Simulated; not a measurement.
# GaAs (F-43m): V_Ga-H2, q = −1, part 2 of 2

Aim: the structure, spin and electronic states of V_Ga-H2 in GaAs (F-43m) with charge −1. The model is a cell of 64 host atoms with 1 Ga taken out and 2 H put in.

Plane-wave PAW DFT, PBE; relaxation and single points of a defect supercell at fixed charge in a uniform background.

So far. Step 2 (Geometry, PBE): Neighbours of the added atoms: H64: As8 1.52, H65 2.08, As46 2.95 Å; H65: As31 1.52, H64 2.08, As46 2.95 Å.

## 3. Single point on the relaxed structure

Level of this step: plane-wave PAW DFT, PBE; single point of a charged defect supercell on the structure relaxed with PBE.

The relaxed structure is kept and the sampling changed to a 2×2×2 shifted mesh. This run also reports how far each state near the gap is spread, and the spin density at the nuclei.

The sampling is now a 2×2×2 shifted mesh.

Contents of qm1_M2.point/input.yaml:

```yaml
crystal:
  checkpoint: "../qm1_M2.relax_smeared.run"
  host: checkpoint
total_charge: -1
basis:
  ecutwfc: 420
  xc_grid: 2
hamiltonian:
  xc: pbe
kpoints:
  mp_grid: { grid: [2, 2, 2], shift: [0.5, 0.5, 0.5] }
magnetization:
  spin_polarized: true
  initial_magnetization: 2
  spin_locking: { lock_magnetization: hard }
scf:
  occupations: { method: fermi_dirac, width: 0.01 }
  max_iter: 80
output:
  forces: true
  eigenvalues: true
  charged_corrections:
    epsilon: 15.8
    static_epsilon: 18.01
    defect_position: [0.5, 0.5, 0.5]
  eigenstates: { localisation: true }
  populations: true
  efg: {}
  band_densities: [{ bands: [v1, v1] }, { bands: [c1, c1] }]
  write_density: true
  write_potential: true
  volumetric_format: npy
checkpoint:
  read: "../qm1_M2.relax_smeared.run"
  write: "../qm1_M2.point.run"
  compress: false
  write_wavefunctions: false
  write_every: 100000
```

Run with:

```sh
$ dft run input.yaml --threads 4 --pin off --max-ram 14131MiB --backend cpu --events-out ev --progress --plain --runs-dir out
```

Numbers of over 12 decimals in the logs are rounded to 6 here.

Output:

```text
[...]
crystal.checkpoint: the structure is that of <dir>, a `relax` run, at its step 6: its result, under pbe at a charge of -1 e; 65 atoms read, 0 with a starting moment; crystal.structure_sha256 for this input is
[...]
Crystal: 65 atoms, lattice volume = 1515.719 Å³
Basis set: ecut = 420 eV, 29423 PW (Γ), exchange–correlation on 160×160×160 points (8 copies of the dense FFT grid, shifted against one another)
Bands: 533, of which v1, the nominal top of the filled ones, is band 443 counted from 1 (442 counted from 0)
Symmetry: 1 space group operations
[...]
k-points: 4 of 8 (time reversal used)
[...]
Starting moments: Σ|m| = 2 μB on 65 of 65 sites; this step starts from the density that it was given
[...]
SCF iter   9: F=-272713.444021 eV  HF=-272713.444021 eV  |F-HF|=8.13e-8  |Δ(HF+E_count)|=   4.37e-7  Δρ=7.47e-7 (↑7.32e-7 ↓7.47e-7)  dr2=2.56e-8  dr2_m=7.55e-10  M=2.000 μB ∫|m|=2.073 μB  ethr=1.13e-11  ⟨swp⟩=7.0  Hψ=21949  notcnv=0
SCF 1 converged in 9 iterations: F = -272713.444021 eV  dr2 = 2.56e-8
[...]
SCF converged after 9 iterations
Stability checked in part: among states of this total moment the steps that led to this state did not find it unstable. No probe was made; neither looks for a lower state of another moment (fixed_total_moment; see scf.lower_state_search)
Magnetization: 2.0000 μB (444.0000 up, 442.0000 down)
Absolute magnetization: 2.0056 μB (∫|ρ↑−ρ↓|, with the PAW one-centre terms)
[...]
Per-site moments (μB) at R_I (Å): [(0.013965, 1.024513), (0.010311, 1.021174), (0.011768, 1.023299), [... 62 left out ...]
Free energy (F): -272713.444021 eV
[...]
Internal energy: -272713.443633 eV  (E = F + TS)
E sigma→0 (E₀):  -272713.443827 eV
Entropy (-TS):   -0.000388 eV (-0.006 meV/atom)
Fermi energy:    7.852479 (↑ 8.610193, ↓ 7.231634) eV
[...]
--- Forces (eV/Å), atoms counted from 1 ---
  atom   1  Ga     0.02117116     0.00049422     0.00037063
  atom   2  Ga     0.05336928    -0.00181413     0.00121159
  [... 5 atoms left out ...]
  atom   8  As    -0.03804581    -0.01725078     0.01638196
  [... 22 atoms left out ...]
  atom  31  As    -0.03977521     0.01716731    -0.01745894
  [... 10 atoms left out ...]
  atom  42  Ga     0.06049499     0.00057197    -0.00015782
  [... 1 atom left out ...]
  atom  44  Ga     0.03559439     0.00940193     0.01307956
  [... 1 atom left out ...]
  atom  46  As    -0.07045301    -0.09947205    -0.09965749
  [... 4 atoms left out ...]
  atom  51  Ga     0.03478778    -0.01332368    -0.00900962
  [... 1 atom left out ...]
  atom  53  As    -0.06978942     0.09948609     0.09963815
  [... 4 atoms left out ...]
  atom  58  Ga     0.03593680     0.01321572     0.00976572
  [... 5 atoms left out ...]
  atom  64  H      0.13773044     0.12659932    -0.12688457
  atom  65  H      0.13836077    -0.12702939     0.12685844
  max |Σ_I F_I| component: 3.96e-5 eV/Å
--- PAW observables at the nuclei: V_zz in 10²¹ V/m², potentials from the cell's mean, atoms counted from 1 ---
  [... 14 lines on atoms farther from the defect left out ...]
  atom   8  As V_zz =    +3.496368   η = 0.3777   by run symmetry: allowed
            electrostatic potential = -4513.553245 V   contact ρ = 235492.933388 e/Å³   contact ρ_s (e/Å³): all electrons +0.607105, valence +0.568523
  [... 44 lines on atoms farther from the defect left out ...]
  atom  31  As V_zz =    +3.494119   η = 0.3776   by run symmetry: allowed
[...]
atom  42  Ga V_zz =    -2.374632   η = 0.0208   by run symmetry: allowed
[...]
atom  44  Ga V_zz =    -3.346729   η = 0.1471   by run symmetry: allowed
[...]
atom  46  As V_zz =    -4.488819   η = 0.7147   by run symmetry: allowed
[...]
atom  51  Ga V_zz =    -3.348307   η = 0.1488   by run symmetry: allowed
[...]
atom  53  As V_zz =    -4.494450   η = 0.7139   by run symmetry: allowed
[...]
atom  58  Ga V_zz =    -3.346045   η = 0.1468   by run symmetry: allowed
[...]
atom  64  H  V_zz =    +1.379619   η = 0.0198   by run symmetry: allowed
[...]
atom  65  H  V_zz =    +1.379988   η = 0.0198   by run symmetry: allowed
[...]
--- Charged-cell corrections in eV (Makov–Payne, q = -1.000 e, ε = 15.800 of the electrons, 18.010 with the ions) ---
[...]
E_corr1          = +0.112555  (monopole, q²α_M/2εL)
  F Makov-Payne    = n/a  (the rows are of the electrons' constant alone; dft place-levels tells what screens the charge)
[...]
--- Band table (eV; the first three rows and the last of 8) ---
[...]
[... further k-points left out ...]
--- Löwdin populations: 65 sites ---
  site symbol       q [e]    m [muB]
     0     Ga     12.9675     0.0301
     1     Ga     12.9651     0.0220
  [... 5 atoms left out ...]
     7     As     14.9360     0.0218
  [... 22 atoms left out ...]
    30     As     14.9359     0.0218
  [... 10 atoms left out ...]
    41     Ga     12.9708     0.0307
  [... 1 atom left out ...]
    43     Ga     12.9682     0.0177
  [... 1 atom left out ...]
    45     As     15.1117     0.1818
  [... 4 atoms left out ...]
    50     Ga     12.9682     0.0177
  [... 1 atom left out ...]
    52     As     15.1118     0.1815
  [... 4 atoms left out ...]
    57     Ga     12.9682     0.0177
  [... 5 atoms left out ...]
    63      H      0.9714     0.0011
    64      H      0.9714     0.0011
  spilling = 0.001529 (of n_electrons = 886.000000)
--- Band densities, each state counted as filled ---
  window                                       electrons  max residual (eV)  cut levels
  bands: [v1, v1]                    1.000000 + 1.000000             1.5e-4           0
  bands: [c1, c1]                    1.000000 + 1.000000             1.8e-4           0
```

Elapsed: 8.9 min, on 4 threads of Arm Neoverse V2, shared host; peak memory 9 GiB.

Reading the cycles: dr2 is the Hartree energy of the density residual (eV), the measure of convergence; HF is the Harris–Foulkes estimate of the energy, which meets the free energy F at convergence.

Under PBE at a 2×2×2 shifted mesh the largest force component on this structure is 0.14 eV/Å, so it isn't at rest in these settings.

States next to the filling edge at the first k-point, on the run's own zero (eigenstates.tsv). The participation number counts the atoms that a state is spread over, of 65; bands count from 0.

| spin | band | energy (eV) | occupation | participation | largest share on | share |
| --- | --- | --- | --- | --- | --- | --- |
| down | 436 | 6.529 | 1.00 | 33.1 | As53 | 0.08 |
| down | 437 | 6.613 | 1.00 | 38.4 | As22 | 0.06 |
| down | 438 | 6.754 | 1.00 | 47.4 | As40 | 0.04 |
| down | 439 | 6.762 | 1.00 | 43.7 | As53 | 0.06 |
| down | 440 | 7.008 | 1.00 | 40.5 | As46 | 0.06 |
| down | 441 | 7.181 | 0.99 | 51.6 | As53 | 0.03 |
| down | 442 | 7.455 | 0.00 | 15.6 | As46 | 0.16 |
| down | 443 | 8.447 | 0.00 | 60.3 | Ga34 | 0.02 |
| down | 444 | 8.825 | 0.00 | 58.9 | Ga26 | 0.03 |
| down | 445 | 9.158 | 0.00 | 53.8 | Ga25 | 0.03 |
| down | 446 | 9.185 | 0.00 | 61.8 | Ga57 | 0.02 |
| up | 438 | 6.712 | 1.00 | 47.7 | As46 | 0.05 |
| up | 439 | 6.726 | 1.00 | 47.4 | As40 | 0.04 |
| up | 440 | 6.945 | 1.00 | 35.1 | As46 | 0.08 |
| up | 441 | 7.150 | 1.00 | 51.8 | As53 | 0.03 |
| up | 442 | 7.335 | 1.00 | 21.7 | As46 | 0.13 |
| up | 443 | 8.420 | 1.00 | 60.4 | Ga34 | 0.02 |
| up | 444 | 8.797 | 0.00 | 58.9 | Ga26 | 0.03 |
| up | 445 | 9.131 | 0.00 | 53.8 | Ga25 | 0.03 |
| up | 446 | 9.156 | 0.00 | 62.0 | Ga57 | 0.02 |
| up | 447 | 9.180 | 0.00 | 59.9 | Ga4 | 0.02 |
| up | 448 | 9.320 | 0.00 | 57.4 | Ga2 | 0.03 |

Under PBE at the first k-point of a 2×2×2 shifted mesh, the highest filled state is spin up, spread over 60 of 65 atoms, and the lowest empty one, 0.97 eV below it, is spin down, spread over 16 of 65 atoms.

Valence electrons by atom (Löwdin), nearest atoms first, with the excess over far atoms of the same element, which can also hold differences between inequivalent host sites (the log counts sites from 0):

| atom | distance from the centre (Å) | electrons | excess |
| --- | --- | --- | --- |
| H64 | 1.24 | 0.971 | - |
| H65 | 1.24 | 0.971 | - |
| As46 | 2.31 | 15.112 | 0.089 |
| As53 | 2.32 | 15.112 | 0.089 |
| As8 | 2.75 | 14.936 | -0.087 |
| As31 | 2.76 | 14.936 | -0.087 |
| Ga42 | 3.99 | 12.971 | 0.006 |
| Ga44 | 3.99 | 12.968 | 0.003 |

The largest moments in the atoms' spheres: As46 0.08, As53 0.08, As45 0.03, As54 0.03, As48 0.02, As47 0.02 μB.

Contact couplings A = (2/3) μ0 ge μB gN μN ρs / (2S h), for each element's most abundant magnetic isotope:

| atom | isotope | distance from the centre (Å) | contact spin density (e/Å³) | A (MHz) |
| --- | --- | --- | --- | --- |
| Ga1 | 69Ga | 9.94 | 1.60 | 127.4 |
| Ga49 | 69Ga | 5.74 | 1.41 | 112.4 |
| Ga41 | 69Ga | 5.74 | 1.41 | 112.4 |
| Ga25 | 69Ga | 5.74 | 1.39 | 110.9 |
| Ga3 | 69Ga | 7.02 | 1.30 | 103.6 |
| Ga20 | 69Ga | 7.02 | 1.30 | 103.6 |
| Ga4 | 69Ga | 7.01 | 1.30 | 103.6 |
| Ga11 | 69Ga | 7.01 | 1.30 | 103.6 |
| Ga18 | 69Ga | 7.04 | 1.26 | 100.8 |
| Ga10 | 69Ga | 7.03 | 1.26 | 100.8 |

Spin density in the ac plane at fractional y = 0.500, through the centre, with atoms of Ga within 0.45 Å of it.

Values in units of 1e-3 e/Å³, 13 rows by 16 columns, each cell a mean:
```
 1.1  1.4  0.6  0.5  0.5  0.5  1.0  2.0  1.1  1.7  0.7  0.6  0.5  0.4  0.8  1.2
 0.8  0.6  0.4  0.9  0.8  0.5  0.7  1.0  1.0  0.6  0.5  0.7  1.3  1.5  0.6  0.5
 0.5  0.5  1.3  1.5  0.8  1.3  0.8  0.7  0.6  0.5  0.8  1.6  2.2  2.5  1.1  0.5
 0.5  0.6  1.3  1.1  0.4  2.1  0.7  0.5  0.7  0.7  0.8  1.2  0.5  1.6  0.6  0.5
 0.7  0.5  0.5  1.0  1.5  0.9  0.2  0.6  3.0  5.7  2.5  0.7  1.3  1.0  0.6  0.6
 2.2  1.4  0.7  0.6  0.5  0.2  0.2  0.6  3.2  7.1  4.4  0.8  0.5  0.6  0.8  2.0
-2.1  2.3  0.8  0.6  0.4  0.2  0.2  0.3  0.9  1.8  1.2  0.5  0.5  0.6  1.4  0.8
 2.0  1.1  0.7  0.6  0.5  0.3  0.1  0.7  3.6  7.8  4.7  0.8  0.6  0.7  0.7  1.6
 0.6  0.5  0.5  1.4  2.0  1.2  0.3  0.5  2.2  3.8  1.5  1.0  1.6  1.1  0.6  0.6
 0.5  0.6  1.5  0.7 -0.6  2.1  0.7  0.5  0.6  0.5  1.0  1.1  0.3  1.8  0.7  0.5
 0.5  0.4  1.0  1.9  1.6  1.0  0.8  0.7  0.6  0.5  0.6  1.5  2.5  2.5  1.1  0.5
 1.1  0.8  0.4  0.6  0.6  0.4  0.6  1.3  1.4  0.7  0.5  0.6  1.0  1.1  0.5  0.7
 0.5  1.5  0.7  0.5  0.5  0.5  1.2  1.4 -1.0  2.0  0.8  0.6  0.5  0.4  1.0  1.0
```
Columns run along a (11.5 Å), rows up along c (11.5 Å). Atoms in or near the plane, at fractional coordinates: Ga at (0.00, 0.00), Ga at (0.25, 0.24), Ga at (0.00, 0.50), Ga at (0.25, 0.76), Ga at (0.50, 0.00), Ga at (0.75, 0.26), Ga at (0.75, 0.74).

Electrostatic potential energy in the ac plane at fractional y = 0.500, through the centre, with atoms of Ga within 0.45 Å of it. With pseudopotentials it is smooth inside the atoms' cores, unlike the true potential.

Ten even steps from '0' (-15 eV) to '9' (12 eV), each cell a mean:
```
00379999999986100037999999998510
24789999999998632468999999999753
88899999999999888889999999999988
99999876568899999999988778899999
99998620015899999999974112689999
99998500002799999999850000379999
99998610004899999999850000379999
99999864357899999999974213689999
99999988889999999999888878899999
67889999999999999999999999999887
01589999999999999999999999998731
00279999999999999999999999998500
00379999999999999999999999998610
24789999999999999999999999999853
88899999999999999999999999999988
99999887778999999999987656889999
99998741126899999999872001589999
99998500003799999999850000279999
99998500003799999999861000489999
99998742136899999999986435789999
99999888788999999999998888999999
67889999999998876788999999999886
02589999999997410158999999998730
00379999999985000027999999998500
```
Columns run along a (11.5 Å; values clipped at the 3rd and 97th percentile), rows up along c (11.5 Å). Atoms in or near the plane, at fractional coordinates: Ga at (0.00, 0.00), Ga at (0.25, 0.24), Ga at (0.00, 0.50), Ga at (0.25, 0.76), Ga at (0.50, 0.00), Ga at (0.75, 0.26), Ga at (0.75, 0.74).

Valence density in the ac plane at fractional y = 0.500, through the centre, with atoms of Ga within 0.45 Å of it. It is the smooth field of the valence electrons, not physical close to the nuclei.

Ten steps, logarithmic in the rise over the least value, from '_' (0 e/Å³) to '@' (32 e/Å³), each cell a mean:
```
%%++::____________________..--**%%++::..__________________..--##
::....____________________....::::::..____________________....::
________________________________________________________________
____________........__________________________....______________
__________..::==++--..____________________....----::..__________
__________..==@@@@**::____________________..==%%@@**::__________
__________..--####==..____________________..==%%%%++::__________
__________......::....____________________....::--::..__________
________________________________________________________________
....________________________________________________________....
++--..____________________________________________________..::==
@@**::..__________________________________________________..==%%
%%++::..__________________________________________________..--##
::....____________________________________________________....::
________________________________________________________________
______________....________________________............__________
__________....----::..____________________..::==++--..__________
__________..==%%@@**::____________________..==@@@@**::__________
__________..==%%%%++::____________________..--**##==..__________
__________....::--::..____________________......::....__________
________________________________________________________________
....__________________________......________________________....
==--..____________________..::==++--..____________________..::==
@@**::____________________..--%%@@##::..__________________..==%%
```
Columns run along a (11.5 Å), rows up along c (11.5 Å). Atoms in or near the plane, at fractional coordinates: Ga at (0.00, 0.00), Ga at (0.25, 0.24), Ga at (0.00, 0.50), Ga at (0.25, 0.76), Ga at (0.50, 0.00), Ga at (0.75, 0.26), Ga at (0.75, 0.74).

From the caveats of place-levels on the PBE run of this state at a 2×2×2 shifted mesh, each cut to its opening words:

- charge −1 (2 μB): it parts from the run at its places by a charge that spreads by about 5 Å along one vector (2 Å or more is wide), by its potential at epsilon 15.8, taken for [...]
- charge −1 (2 μB): its displacements don't fall off away from the defect: farther atoms stand 0.022 Å off the host's places
- charge −1 (2 μB): its moments are held at its close (magnetization.spin_locking), by a field of 0.570 eV a Bohr magneton, and its energy and levels are of the state that this [...]

## 4. What came out

```
charge                                                                 : −1
total moment                                                           : 2.00 μB, locked in the input
energy over the lowest state of this charge, uncorrected               : 1.10 eV
energy gained in the first finished relaxation of this state as set up : 1.13 eV, from the start as set up
largest displacement from the places given at the start                : 0.31 Å
atoms nearest to the centre                                            : H 1.24, H 1.24, As 2.31, As 2.32, As 2.75, As 2.76 Å
highest filled state at the first k-point                              : spin up, spread over 60 of 65 atoms
lowest empty state at the first k-point                                : 0.97 eV below it, spin down, spread over 16 of 65 atoms
```

At charge −1 the cell relaxes by 1.13 eV from its start (a figure that depends in part on that start) in its first finished relaxation; after the last one (PBE) atoms stand up to 0.31 Å from the places given at the start; at the first k-point the highest filled state is spread over 60 of 65 atoms and the lowest empty one lies 0.97 eV below it. place-levels (PBE) holds charge −1 at 0 μB (lowest) and 2 μB (1.08 eV over the lowest), and puts (0/−1) at 0.03 eV above the valence top, with a gap of 0.17 eV. Another run of this charge, with another spin or start, lies 1.10 eV lower under PBE at a 2×2×2 shifted mesh, so this is not the ground state. The energy fell by 1.133 eV from the randomly displaced start; against the sites as typed, H64 ends farthest off, by 0.31 Å, once the mean shift is taken out. Under PBE the spin or a carrier reads as spread out; as far as it is, those hyperfine couplings shrink as the cell grows and aren't those of a centre alone. Keep in mind: PBE makes the gap too small and tends to spread out bound carriers; force components of up to 0.14 eV/Å remain in a run at the final settings.

[Logs are printed without paths, hosts, clocks, repeated set-up lines and the standing remarks that a program may print on its own settings, such as how far it seeks lower states.]

[Hosts, paths, dates, database ids (printed as entryN), source tags and the programs' standing remarks are cut or masked in the printed files.]

[A defect's name tells the site on which it was built; relaxed atoms can leave that site.]

[For some hosts the program warned that the k-mesh of the response run may be too coarse for force constants and the static dielectric constant; such warnings are not shown here.]
